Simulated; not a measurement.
# From J_ij to an ordering temperature, by hand: La2NiO4

Task: from a short table of exchange couplings for La2NiO4, derive the molecular field and what follows from it.

Calculated with an electronic-structure code; PBEsol with U = 3.6 eV on Ni d; plane-wave spin-polarised DFT, collinear, default PAW files, exchange couplings from one run's states.

In doubt: couplings from runs with rigid moments are approximate, which bears on exchange couplings and what follows from them.

### 1. Set-up

Symmetry: I4/mmm, No. 139, tetragonal system. Conventional cell: a = 3.876 Å, b = 3.876 Å, c = 12.683 Å, α = 90.00°, β = 90.00°, γ = 90.00°. Nearest to La lie 9 O at 2.32 to 2.79 Å. Ni has 6 O at 1.94 to 2.28 Å nearest. O has 2 Ni at 1.94 Å and 4 La at 2.61 Å nearest. O has 1 Ni at 2.28 Å and 5 La at 2.32 to 2.79 Å nearest. Farther neighbours and most contacts between anions are not listed.

### 2. What the run gave

Input file input.yaml:

```yaml
crystal:
  lattice:
    - [-1.938, 1.938, 6.3415]
    - [1.938, -1.938, 6.3415]
    - [3.876, 3.876, -12.683]
  atoms:
    - { symbol: La, position: [0.3625, 0.3625, 0.0] }
    - { symbol: La, position: [0.3625, 0.3625, 0.5] }
    - { symbol: La, position: [0.6375, 0.6375, 0.0] }
    - { symbol: La, position: [0.6375, 0.6375, 0.5] }
    - { symbol: Ni, position: [0.0, 0.0, 0.0], spin: 1.5 }
    - { symbol: Ni, position: [0.0, 0.0, 0.5], spin: -1.5 }
    - { symbol: O, position: [0.5, 0.0, 0.25] }
    - { symbol: O, position: [0.5, 0.0, 0.75] }
    - { symbol: O, position: [0.0, 0.5, 0.25] }
    - { symbol: O, position: [0.0, 0.5, 0.75] }
    - { symbol: O, position: [0.1797, 0.1797, 0.0] }
    - { symbol: O, position: [0.1797, 0.1797, 0.5] }
    - { symbol: O, position: [0.8203, 0.8203, 0.0] }
    - { symbol: O, position: [0.8203, 0.8203, 0.5] }
magnetization:
  spin_polarized: true
kpoints:
  mp_grid: { grid: [10, 10, 5] }
  band_path:
    path:
      - [0.0, 0.0, 0.0]
      - [-0.5, -0.5, 1.0]
      - [-0.296697492, -0.703302508, 1.0]
      - [0.296697492, -0.296697492, 0.0]
      - [0.0, 0.0, 0.0]
      - [0.0, 0.0, -0.5]
      - [0.296697492, -0.296697492, -0.5]
    npoints: 11
hamiltonian:
  xc: pbesol
  hubbard:
    sites: [{ species: Ni, l: d, u_eff: 3.6, starting_ns: occupation_matrices }]
    projectors: ortho-atomic
scf:
  occupations: { method: fermi_dirac, width: 0.02 }
  lower_state_search: "off"
output:
  write_bands: true
  eigenstates:
    nscf_kmesh: { grid: [12, 12, 6] }
    top_band: c96
    exchange_couplings: { magnetic: [{ species: Ni }], moments: rigid }
checkpoint:
  read: ground.run
```

On the command line:

```sh
$ dft run input.yaml --threads 4 --pin off --max-ram 8192MiB --backend cpu --events-out ev --progress --plain --runs-dir out
```

Numbers of over 12 decimals in the logs are rounded to 6 here.

The program printed:

```text
[...]
k-point 1 ↑: bands = [... 60 lower, 11.2516, 11.2879, 11.6023, 11.8319, 14.3651, 14.4581, 15.1533, 15.2939, ... 12 higher]
  k-point 2 ↑: bands = [... 60 lower, 11.0502, 11.1957, 11.3958, 12.3550, 14.4495, 14.8202, 15.2275, 15.2772, ... 12 higher]
  k-point 92 ↓: bands = [... 60 lower, 11.0332, 11.2769, 11.6000, 12.3251, 14.5572, 14.6580, 15.1593, 15.1854, ... 12 higher]
Occupation matrices written to <dir>
[key lines of the parts left out:]
SCF converged after 18 iterations
Magnetization: 0.0000 μB (64.0000 up, 64.0000 down)
Free energy (F): -40756.531364 eV
Fermi energy:    12.944403 eV
```

Wall time 7.1 min (4 threads of Arm Neoverse V2, shared host); peak memory 4.5 GiB.

This run about the antiferromagnetic state, at rigid moments, gave the couplings below. The convention is E = −Σ J_ij e_i·e_j over ordered pairs of unit vectors, so every pair counts twice and J > 0 favours parallel moments. The Ni atoms that carry the moments see the same couplings, so one of them stands for all; s is +1 for neighbours whose moment is parallel in this state and −1 for opposed ones.

| distance (Å) | neighbours z | s | J (meV) |
| --- | --- | --- | --- |
| 3.88 | 4 | -1 | -17.4 |
| 5.48 | 4 | +1 | 0.802 |
| 6.91 | 4 | +1 | -0.022 |
| 6.91 | 4 | -1 | -0.022 |
| 7.75 | 4 | +1 | 0.476 |

Shells beyond 7.75 Å are left out: from this cut on the running sum stays, over the next shells, within 2.5 % of the sum out to 11.6 Å, so closeness to the program's value is partly built in; the exercise shows the formula.

### 3. The molecular field

Replace the neighbours of one spin by their thermal mean, ⟨e_j⟩ = s_j m ẑ. Since each pair enters the energy twice, the spin feels E = −h e_z with h = 2 J₀ m and J₀ = Σ z s J. A classical unit vector in this field has m = L(h/k_BT), and the Langevin function starts as L(x) ≈ x/3. A solution with m ≠ 0 first appears where 2 J₀/(3 k_BT) = 1.

| distance (Å) | z × s × J | term (meV) | running J₀ (meV) | 2 J₀/3k_B (K) |
| --- | --- | --- | --- | --- |
| 3.88 | 4 × (-1) × (-17.4) | 69.6 | 69.6 | 538 |
| 5.48 | 4 × (+1) × (0.802) | 3.21 | 72.8 | 563 |
| 6.91 | 4 × (+1) × (-0.022) | -0.088 | 72.7 | 563 |
| 6.91 | 4 × (-1) × (-0.022) | 0.088 | 72.8 | 563 |
| 7.75 | 4 × (+1) × (0.476) | 1.90 | 74.7 | 578 |

With k_B = 0.08617 meV/K: T = 2 × 74.71 / (3 × 0.08617) = 578 K. The program, summing all shells, gives 583 K.

### 4. A check against total energies

The energy of a collinear order is −Σ z s J a spin, with the signs s of that order. Summed by program over every pair out to 11.6 Å, against the free energies of self-consistent runs at a smearing of 0.02 eV (meV a magnetic atom, above «antiferro q=(0,0,1/2) +−»; q in fractions of the reciprocal vectors of the smallest cell):

| typed order | from the couplings | self-consistent | largest moment (μB) |
| --- | --- | --- | --- |
| antiferro q=(0,1/2,0) +− | 76.6 | 90.9 | 1.52 |
| ferro + | 141 | 204 | 1.58 |

### 5. Outcome

| Property | Result |
| --- | --- |
| J₀ from the table | 74.7 meV |
| mean-field temperature by hand | 578 K |
| mean-field temperature of the program | 583 K |

**Reading.** The table gives J₀ = 74.7 meV and a mean-field temperature of 578 K, 0.92 % from the program's value. Summed by distance, the neighbours at 3.88 Å support the order most, with 69.6 meV. The couplings miss the energies of the other orders by up to 31 %; leaving out the last 1 Å of pairs moves the sums by up to 0.174 meV. Mean field leaves out fluctuations and overshoots; the program gave no Tyablikov temperature for this state.

What this leaves open: This exercise is set only for crystals whose listed pairs give the program's mean-field value within 4 %, so that agreement is no test of the method. Temperatures are for classical spins of fixed length. Couplings at rigid moments can miss size and sign. The cell is a database entry; whether it is the phase that this substance takes at low temperature was not checked, so the results belong to this structure alone. Left out of this account: 4 Monte Carlo runs that failed a check (kept pairs that miss the full mean field or do not join the spins in all directions, a cold end out of equilibrium, or a doubtful anisotropy). The program's own search for lower states was off in the run that this rests on.

[Logs and program files are shortened in this print: banners, set-up blocks, solver, clock and traceback lines can be left out without a mark of their own.]

[Logs are printed without paths, hosts, clocks, repeated set-up lines and the standing remarks that a program may print on its own settings, such as how far it seeks lower states.]

[Hosts, paths, dates, database ids (printed as entryN), source tags and the programs' standing remarks are cut or masked in the printed files.]

[Where a cell is said to come from a database of computed structures, the database is the Materials Project.]
